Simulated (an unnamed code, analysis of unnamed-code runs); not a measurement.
# Moving an added hole between Br sites in LaBr3 (P6_3/m), part 2 of 3

Aim: the energy barrier that a trapped hole meets when it moves from one Br atom to another one nearby in LaBr3 (P6_3/m). The model is a cell of 72 host atoms.

unnamed code; plane-wave PAW DFT, PBEsol+U; relaxation of all atoms of a supercell at fixed charge in a uniform background; PAW set soft_1.

So far. Step 2 (The cell without the carrier): The largest displacement from an ideal site is 0.032 Å.

## (3) The hole on the first site

The nearest neighbour or neighbours of the site start displaced and the site's starting moment is changed by the carrier's spin, since a carrier doesn't trap itself in the undistorted lattice.

The input, A.relax/input.yaml:

```yaml
crystal:
  lattice:
    - [11.88624184, 6.86252498, 0.0]
    - [-11.88624189, 6.8625249, 0.0]
    - [0.0, 0.0, 13.35366085]
  atoms:
    - { symbol: La, position: [-0.000805, 0.333307, 0.250223] }
    - { symbol: La, position: [0.332775, 0.000104, 0.250072] }
    - { symbol: La, position: [0.66954, 0.675249, 0.242042] }
    - { symbol: La, position: [-0.000715, 0.666531, 0.083563] }
    - { symbol: La, position: [0.332537, 0.3332, 0.083604] }
    - { symbol: La, position: [0.666074, -9.6e-05, 0.083421] }
    - { symbol: Br, position: [0.106477, 0.596141, 0.250238] }
    - { symbol: Br, position: [0.439741, 0.262904, 0.250092] }
    - { symbol: Br, position: [0.773224, 0.929613, 0.25014] }
    - { symbol: Br, position: [0.176795, 0.440371, 0.083629] }
    - { symbol: Br, position: [0.510227, 0.107142, 0.083363] }
    - { symbol: Br, position: [0.843573, 0.773582, 0.083514] }
    - { symbol: Br, position: [0.22537, 0.07037, 0.083481] }
    - { symbol: Br, position: [0.558982, 0.737106, 0.083489] }
    - { symbol: Br, position: [0.892157, 0.403704, 0.083499] }
    - { symbol: Br, position: [0.155001, 0.226106, 0.250256] }
    - { symbol: Br, position: [0.488403, 0.892834, 0.249984] }
    - { symbol: Br, position: [0.821795, 0.559486, 0.250309] }
    - { symbol: Br, position: [0.069805, 0.844185, 0.250165] }
    - { symbol: Br, position: [0.403065, 0.510873, 0.250237] }
    - { symbol: Br, position: [0.736359, 0.177517, 0.250019] }
    - { symbol: Br, position: [0.26212, 0.822371, 0.083524] }
    - { symbol: Br, position: [0.595489, 0.489041, 0.083564] }
    - { symbol: Br, position: [0.92896, 0.155764, 0.083485] }
    - { symbol: La, position: [-0.000777, 0.333318, 0.583454] }
    - { symbol: La, position: [0.332577, -0.000102, 0.583524] }
    - { symbol: La, position: [0.669375, 0.675192, 0.591653] }
    - { symbol: La, position: [-0.000615, 0.666722, 0.416923] }
    - { symbol: La, position: [0.320021, 0.325691, 0.416844] }
    - { symbol: La, position: [0.665884, 6.3e-05, 0.41674] }
    - { symbol: Br, position: [0.106578, 0.596271, 0.583434] }
    - { symbol: Br, position: [0.439562, 0.2627, 0.583523] }
    - { symbol: Br, position: [0.772906, 0.929562, 0.583479] }
    - { symbol: Br, position: [0.176806, 0.440361, 0.41686] }
    - { symbol: Br, position: [0.510182, 0.107114, 0.416864] }
    - { symbol: Br, position: [0.843545, 0.773754, 0.416878] }
    - { symbol: Br, position: [0.225477, 0.070376, 0.416789] }
    - { symbol: Br, position: [0.558921, 0.737245, 0.416827] }
    - { symbol: Br, position: [0.892114, 0.403784, 0.416895] }
    - { symbol: Br, position: [0.154948, 0.226122, 0.583483] }
    - { symbol: Br, position: [0.488259, 0.89277, 0.583436] }
    - { symbol: Br, position: [0.821846, 0.559599, 0.583446] }
    - { symbol: Br, position: [0.069814, 0.844303, 0.583564] }
    - { symbol: Br, position: [0.402989, 0.510957, 0.58336] }
    - { symbol: Br, position: [0.736183, 0.1776, 0.583506] }
    - { symbol: Br, position: [0.262164, 0.822411, 0.416749] }
    - { symbol: Br, position: [0.595477, 0.488953, 0.41691], spin: 1.0 }
    - { symbol: Br, position: [0.928746, 0.15565, 0.416866] }
    - { symbol: La, position: [-0.000647, 0.333304, 0.916874] }
    - { symbol: La, position: [0.332532, -7.0e-05, 0.916864] }
    - { symbol: La, position: [0.666018, 0.666534, 0.916791] }
    - { symbol: La, position: [-0.00059, 0.666604, 0.750156] }
    - { symbol: La, position: [0.332575, 0.333426, 0.750101] }
    - { symbol: La, position: [0.665802, -8.2e-05, 0.750187] }
    - { symbol: Br, position: [0.106559, 0.596248, 0.916921] }
    - { symbol: Br, position: [0.439554, 0.262837, 0.916843] }
    - { symbol: Br, position: [0.773167, 0.929491, 0.916703] }
    - { symbol: Br, position: [0.176865, 0.440505, 0.750141] }
    - { symbol: Br, position: [0.510086, 0.107021, 0.750324] }
    - { symbol: Br, position: [0.843451, 0.773551, 0.750045] }
    - { symbol: Br, position: [0.225439, 0.070407, 0.750266] }
    - { symbol: Br, position: [0.558754, 0.736992, 0.750189] }
    - { symbol: Br, position: [0.89229, 0.40379, 0.750161] }
    - { symbol: Br, position: [0.155005, 0.226206, 0.916831] }
    - { symbol: Br, position: [0.488263, 0.892684, 0.916937] }
    - { symbol: Br, position: [0.821773, 0.559396, 0.916792] }
    - { symbol: Br, position: [0.069646, 0.844055, 0.916836] }
    - { symbol: Br, position: [0.403087, 0.510861, 0.916948] }
    - { symbol: Br, position: [0.736522, 0.177571, 0.916853] }
    - { symbol: Br, position: [0.26217, 0.822359, 0.750232] }
    - { symbol: Br, position: [0.59538, 0.488981, 0.750082] }
    - { symbol: Br, position: [0.928781, 0.155767, 0.7501] }
total_charge: 1
basis:
  ecutwfc: 420
  xc_grid: 2
hamiltonian:
  xc: pbesol
  hubbard:
    sites: [{ species: Br, l: p, u_eff: 6.0 }]
    projectors: ortho-atomic
  pseudopotentials: { kind: paw, paw: { folder: soft_1 }, xc_functional: pbe }
kpoints:
  mp_grid: { grid: [1, 1, 1] }
magnetization:
  spin_polarized: true
  initial_magnetization: 1
  spin_locking: { lock_magnetization: hard }
scf:
  occupations: { method: fermi_dirac, width: 0.01 }
  max_iter: 120
  lower_state_search: "off"
output:
  forces: true
relax:
  f_tol: 0.015
  max_steps: 70
  escape_saddle: false
checkpoint:
  write: "../A.relax.run"
  compress: false
  write_wavefunctions: true
  write_every: 100000
```

Launch:

```bash
$ dft run input.yaml --threads 8 --pin off --max-ram 17899MiB --backend cpu --events-out ev --progress --plain --runs-dir out
```

Numbers of over 12 decimals in the logs are rounded to 6 here.

Log:

```text
[...]
Crystal: 72 atoms, lattice volume = 2178.506 Å³
Basis set: ecut = 420 eV, 42501 PW (Γ), exchange–correlation on 192×192×180 points (8 copies of the dense FFT grid, shifted against one another)
Bands: 360, of which v1, the nominal top of the filled ones, is band 288 counted from 1 (287 counted from 0)
Symmetry: 1 space group operations
[...]
k-points: 1
[...]
Starting moments: Σ|m| = 1 μB on 1 of 72 sites
[...]
SCF iter   1: F=—  HF=-258744.947537 eV  |F-HF|=—  |Δ(HF+E_count)|=         —  Δρ=1.63e-2 (↑1.55e-2 ↓1.63e-2)  dr2=6.88e1  dr2_m=7.65e-2  M=1.000 μB ∫|m|=1.445 μB  β_m=0.30  ethr=3.10e-3  ⟨swp⟩=4.0  Hψ=2448  notcnv=0
[...]
spin=Collinear: Resta preconditioning applied to the charge; magnetization (m = ρ↑ − ρ↓) channel mixes plain (no charge-response kernel on spin).
SCF iter   2: F=—  HF=-258736.588785 eV  |F-HF|=—  |Δ(HF+E_count)|=    8.36e0  Δρ=9.34e-3 (↑8.78e-3 ↓9.34e-3)  dr2=2.07e1  dr2_m=5.85e-2  M=1.000 μB ∫|m|=1.191 μB  β_m=0.46  ethr=3.10e-3  ⟨swp⟩=3.0  Hψ=1440  notcnv=0
[...]
SCF iter  12: F=-258735.643017 eV  HF=-258735.643016 eV  |F-HF|=6.45e-7  |Δ(HF+E_count)|=   4.38e-5  Δρ=2.44e-6 (↑1.64e-6 ↓2.44e-6)  dr2=6.91e-7  dr2_m=1.88e-8  M=1.000 μB ∫|m|=1.096 μB  ethr=2.94e-10  ⟨swp⟩=2.0  Hψ=2979  notcnv=0
SCF 1 converged in 12 iterations: F = -258735.643017 eV  dr2 = 6.91e-7
[...]
relax step   1: F+E_penalty+E_count = -258735.64301650 eV  Δ(F+E_penalty+E_count) = +0.000e0 eV  max|allowed force component| = 4.219e-1 eV/Å  Δτ_max = 0.0000 Å  (12 SCF iters, dr2 threshold 5.63e-6 eV, accepted)
[...]
relax step   2: F+E_penalty+E_count = -258735.88637629 eV  Δ(F+E_penalty+E_count) = -2.434e-1 eV  max|allowed force component| = 3.387e-1 eV/Å  Δτ_max = 0.1945 Å  (11 SCF iters, dr2 threshold 1.11e-5 eV, accepted)
relax step   3: F+E_penalty+E_count = -258735.97882002 eV  Δ(F+E_penalty+E_count) = -9.244e-2 eV  max|allowed force component| = 1.432e-1 eV/Å  Δτ_max = 0.0441 Å  (10 SCF iters, dr2 threshold 7.17e-6 eV, accepted)
relax step   4: F+E_penalty+E_count = -258736.00330822 eV  Δ(F+E_penalty+E_count) = -2.449e-2 eV  max|allowed force component| = 1.207e-1 eV/Å  Δτ_max = 0.0729 Å  (10 SCF iters, dr2 threshold 3.67e-6 eV, accepted)
relax step   5: F+E_penalty+E_count = -258736.01716327 eV  Δ(F+E_penalty+E_count) = -1.386e-2 eV  max|allowed force component| = 8.283e-2 eV/Å  Δτ_max = 0.1093 Å  (11 SCF iters, dr2 threshold 2.60e-6 eV, accepted)
relax step   6: F+E_penalty+E_count = -258736.02373331 eV  Δ(F+E_penalty+E_count) = -6.570e-3 eV  max|allowed force component| = 4.170e-2 eV/Å  Δτ_max = 0.0624 Å  (10 SCF iters, dr2 threshold 3.23e-6 eV, accepted)
relax step   7: F+E_penalty+E_count = -258736.02840336 eV  Δ(F+E_penalty+E_count) = -4.670e-3 eV  max|allowed force component| = 2.695e-2 eV/Å  Δτ_max = 0.0691 Å  (11 SCF iters, dr2 threshold 4.41e-7 eV, accepted)
relax step   8: F+E_penalty+E_count = -258736.02956052 eV  Δ(F+E_penalty+E_count) = -1.157e-3 eV  max|allowed force component| = 2.780e-2 eV/Å  Δτ_max = 0.0385 Å  (10 SCF iters, accepted)
relax step   9: F+E_penalty+E_count = -258736.03018826 eV  Δ(F+E_penalty+E_count) = -6.277e-4 eV  max|allowed force component| = 8.391e-3 eV/Å  Δτ_max = 0.0291 Å  (9 SCF iters, dr2 threshold 3.23e-7 eV, accepted)
[...]
SCF iter   3: F=-258736.030188 eV  HF=-258736.030188 eV  |F-HF|=3.06e-9  |Δ(HF+E_count)|=   7.98e-8  Δρ=2.12e-7 (↑1.04e-7 ↓2.12e-7)  dr2=2.90e-9  dr2_m=1.82e-10  M=1.000 μB ∫|m|=1.091 μB  ethr=7.42e-12  ⟨swp⟩=2.0  Hψ=2148  notcnv=0
SCF 10 converged in 3 iterations: F = -258736.030188 eV  dr2 = 2.90e-9
relax step  10: F+E_penalty+E_count = -258736.03018829 eV  Δ(F+E_penalty+E_count) = -2.907e-8 eV  max|allowed force component| = 8.411e-3 eV/Å  Δτ_max = 0.0000 Å  (3 SCF iters, accepted)
NSCF: frozen V_eff on 1 k-points
[...]
SCF converged after 3 iterations
Magnetization: 1.0000 μB (288.0000 up, 287.0000 down)
Absolute magnetization: 1.0770 μB (∫|ρ↑−ρ↓|, with the PAW one-centre terms)
[...]
Per-site moments (μB) at R_I (Å): [(-2.4124675823330764e-5, 1.259572), (3.145016830137604e-5, 1.260928), (-0.00175744, 1.243535), [... 69 left out ...]
Free energy (F): -258736.030188 eV
[...]
Internal energy: -258736.030188 eV  (E = F + TS)
E sigma→0 (E₀):  -258736.030188 eV
Fermi energy:    4.137425 (↑ 4.519653, ↓ 4.133958) eV
[...]
--- Forces (eV/Å), atoms counted from 1 ---
  atom   1  La     0.00298366     0.00128913    -0.00155090
  atom   2  La    -0.00185096    -0.00134280    -0.00183354
  atom   3  La     0.00343224     0.00521568    -0.00446415
  [... 16 atoms left out ...]
  atom  20  Br    -0.00213367    -0.00283433     0.00385037
  [... 6 atoms left out ...]
  atom  27  La     0.00356870     0.00512870     0.00446781
  [... 1 atom left out ...]
  atom  29  La     0.00641664     0.00818278    -0.00004279
  [... 2 atoms left out ...]
  atom  32  Br    -0.00009853    -0.00138394    -0.00189456
  [... 5 atoms left out ...]
  atom  38  Br     0.00197842    -0.00124764     0.00001675
  [... 5 atoms left out ...]
  atom  44  Br    -0.00204996    -0.00286634    -0.00382278
  [... 2 atoms left out ...]
  atom  47  Br     0.00595171    -0.00841102     0.00005152
  [... 5 atoms left out ...]
  atom  53  La    -0.00050453    -0.00288254    -0.00092570
  [... 17 atoms left out ...]
  atom  71  Br    -0.00039821     0.00008943     0.00110126
  [... 1 atom left out ...]
  max |Σ_I F_I| component: 1.11e-5 eV/Å
--- Band table (eV) ---
[...]
Occupation matrices written to <dir>
--- Relaxed structure (10 steps of the walk, 10 accepted, 0 SCFs on fresh bases) ---
  F+E_penalty+E_count = -258736.03018829 eV   max|allowed force component| = 8.411e-3 eV/Å
  atoms:
    - { symbol: La, position: [-0.004710, 0.334034, 0.248482] }
    - { symbol: La, position: [0.331981, -0.002256, 0.249771] }
    - { symbol: La, position: [0.671577, 0.676172, 0.244335] }
    [... 16 atoms left out ...]
    - { symbol: Br, position: [0.411852, 0.503494, 0.265861] }
    [... 6 atoms left out ...]
    - { symbol: La, position: [0.671575, 0.676173, 0.589335] }
    [... 1 atom left out ...]
    - { symbol: La, position: [0.298514, 0.308166, 0.416835] }
    [... 2 atoms left out ...]
    - { symbol: Br, position: [0.432607, 0.260072, 0.575129] }
    [... 5 atoms left out ...]
    - { symbol: Br, position: [0.564670, 0.736557, 0.416834] }
    [... 5 atoms left out ...]
    - { symbol: Br, position: [0.411851, 0.503496, 0.567807] }
    [... 2 atoms left out ...]
    - { symbol: Br, position: [0.620711, 0.472536, 0.416834] }
    [... 5 atoms left out ...]
    - { symbol: La, position: [0.334232, 0.334615, 0.749239] }
    [... 17 atoms left out ...]
    - { symbol: Br, position: [0.596352, 0.490276, 0.747568] }
    [... 1 atom left out ...]
```

Wall time 7.5 min (8 threads of Arm Neoverse V1, shared host); peak memory 4.5 GiB; 59 min of CPU time.

The steps of the relaxation:

```csv
step,energy less that of the first step (eV),largest force component (eV/Å)
1,0.0000,0.4219
2,-0.2434,0.3387
3,-0.3358,0.1432
4,-0.3603,0.1207
5,-0.3741,0.0828
6,-0.3807,0.0417
7,-0.3854,0.0269
8,-0.3865,0.0278
9,-0.3872,0.0084
10,-0.3872,0.0084
```

The atoms that moved most (Å):

```csv
atom,dx,dy,dz,length
Br47,0.495,0.061,-0.001,0.499
Br44,0.194,0.010,-0.208,0.284
Br20,0.192,0.010,0.209,0.284
La29,-0.047,-0.268,0.000,0.272
Br16,-0.036,-0.128,-0.110,0.172
Br40,-0.035,-0.128,0.109,0.171
Br37,0.010,-0.167,0.001,0.168
Br8,-0.051,-0.068,0.113,0.141
```

The moves above count from the input, in which the site's nearest neighbours were already displaced; the distances below compare with the cell without the carrier.

Distances from Br47 without and with the hole:

```csv
atom,without (Å),with (Å)
La27,3.08,3.41
La3,3.08,3.41
La29,3.14,3.83
Br18,3.54,3.28
Br42,3.54,3.28
Br8,3.54,3.48
Br32,3.54,3.48
Br44,3.58,3.70
Br20,3.58,3.70
Br36,3.68,3.68
```

The largest changes of the moments are 0.81 μB on Br47, 0.02 μB on Br18 and 0.02 μB on Br42. The largest part sits on the chosen site.

## (4) The hole on the second site

The same start is made on the second site, to get the end of the hop.

The input, B.relax/input.yaml:

```yaml
crystal:
  lattice:
    - [11.88624184, 6.86252498, 0.0]
    - [-11.88624189, 6.8625249, 0.0]
    - [0.0, 0.0, 13.35366085]
  atoms:
    - { symbol: La, position: [-0.000805, 0.333307, 0.250223] }
    - { symbol: La, position: [0.332775, 0.000104, 0.250072] }
[... 24 atom lines left out ...]
    - { symbol: La, position: [0.67843, 0.674151, 0.58349] }
[... 1 atom line left out ...]
    - { symbol: La, position: [0.329076, 0.32465, 0.408682] }
[... 2 atom lines left out ...]
    - { symbol: Br, position: [0.439562, 0.2627, 0.583523] }
[... 5 atom lines left out ...]
    - { symbol: Br, position: [0.558921, 0.737245, 0.416827] }
[... 5 atom lines left out ...]
    - { symbol: Br, position: [0.402989, 0.510957, 0.58336], spin: 1.0 }
[... 2 atom lines left out ...]
    - { symbol: Br, position: [0.595477, 0.488953, 0.41691] }
[... 24 atom lines left out ...]
    - { symbol: Br, position: [0.928781, 0.155767, 0.7501] }
total_charge: 1
basis:
  ecutwfc: 420
  xc_grid: 2
hamiltonian:
  xc: pbesol
  hubbard:
    sites: [{ species: Br, l: p, u_eff: 6.0 }]
    projectors: ortho-atomic
  pseudopotentials: { kind: paw, paw: { folder: soft_1 }, xc_functional: pbe }
kpoints:
  mp_grid: { grid: [1, 1, 1] }
magnetization:
  spin_polarized: true
  initial_magnetization: 1
  spin_locking: { lock_magnetization: hard }
scf:
  occupations: { method: fermi_dirac, width: 0.01 }
  max_iter: 120
  lower_state_search: "off"
output:
  forces: true
relax:
  f_tol: 0.015
  max_steps: 70
  escape_saddle: false
checkpoint:
  write: "../B.relax.run"
  compress: false
  write_wavefunctions: true
  write_every: 100000
```

Log:

```text
[...]
Crystal: 72 atoms, lattice volume = 2178.506 Å³
Basis set: ecut = 420 eV, 42501 PW (Γ), exchange–correlation on 192×192×180 points (8 copies of the dense FFT grid, shifted against one another)
Bands: 360, of which v1, the nominal top of the filled ones, is band 288 counted from 1 (287 counted from 0)
Symmetry: 1 space group operations
[...]
k-points: 1
[...]
Starting moments: Σ|m| = 1 μB on 1 of 72 sites
[...]
SCF iter   1: F=—  HF=-258744.942605 eV  |F-HF|=—  |Δ(HF+E_count)|=         —  Δρ=1.63e-2 (↑1.55e-2 ↓1.63e-2)  dr2=6.88e1  dr2_m=7.65e-2  M=1.000 μB ∫|m|=1.444 μB  β_m=0.30  ethr=3.10e-3  ⟨swp⟩=4.0  Hψ=2448  notcnv=0
[...]
F+E_penalty+E_count = -258736.03019162 eV   max|allowed force component| = 8.313e-3 eV/Å
  atoms:
    - { symbol: La, position: [-0.002993, 0.331669, 0.248431] }
    - { symbol: La, position: [0.333577, -0.002882, 0.249278] }
    - { symbol: La, position: [0.664323, 0.665290, 0.251100] }
[...]
- { symbol: Br, position: [0.402200, 0.509627, 0.252766] }
[...]
- { symbol: La, position: [0.700034, 0.691735, 0.583500] }
    [... 1 atom left out ...]
    - { symbol: La, position: [0.326977, 0.323732, 0.411002] }
[...]
- { symbol: Br, position: [0.433885, 0.263353, 0.583501] }
[...]
- { symbol: Br, position: [0.565947, 0.739836, 0.425205] }
    [... 5 atoms left out ...]
    - { symbol: Br, position: [0.377841, 0.527384, 0.583505] }
    [... 2 atoms left out ...]
    - { symbol: Br, position: [0.586699, 0.496408, 0.432530] }
    [... 5 atoms left out ...]
    - { symbol: La, position: [0.326979, 0.323733, 0.756001] }
    [... 17 atoms left out ...]
    - { symbol: Br, position: [0.586702, 0.496411, 0.734476] }
    [... 1 atom left out ...]
[key lines of the parts left out:]
SCF converged after 2 iterations
Magnetization: 1.0000 μB (288.0000 up, 287.0000 down)
Free energy (F): -258736.030192 eV
Fermi energy:    4.137446 (↑ 4.519635, ↓ 4.133978) eV
```

The job ended after 7.2 min (8 threads; peak memory 4.5 GiB; 56 min of CPU time).

Distances from Br44 without and with the hole:

```csv
atom,without (Å),with (Å)
La29,3.08,3.41
La53,3.08,3.41
La27,3.14,3.83
Br58,3.54,3.28
Br34,3.54,3.28
Br62,3.54,3.48
Br38,3.54,3.48
Br47,3.58,3.70
Br71,3.58,3.70
Br40,3.68,3.68
```

The largest changes of the moments are 0.81 μB on Br44, 0.02 μB on Br58 and 0.02 μB on Br34. The largest part sits on the chosen site.

[end of part 2 of 3]

[Logs are printed without paths, hosts, clocks, repeated set-up lines and the standing remarks that a program may print on its own settings, such as how far it seeks lower states.]

[Hosts, paths, dates, database ids (printed as entryN), source tags and the programs' standing remarks are cut or masked in the printed files.]
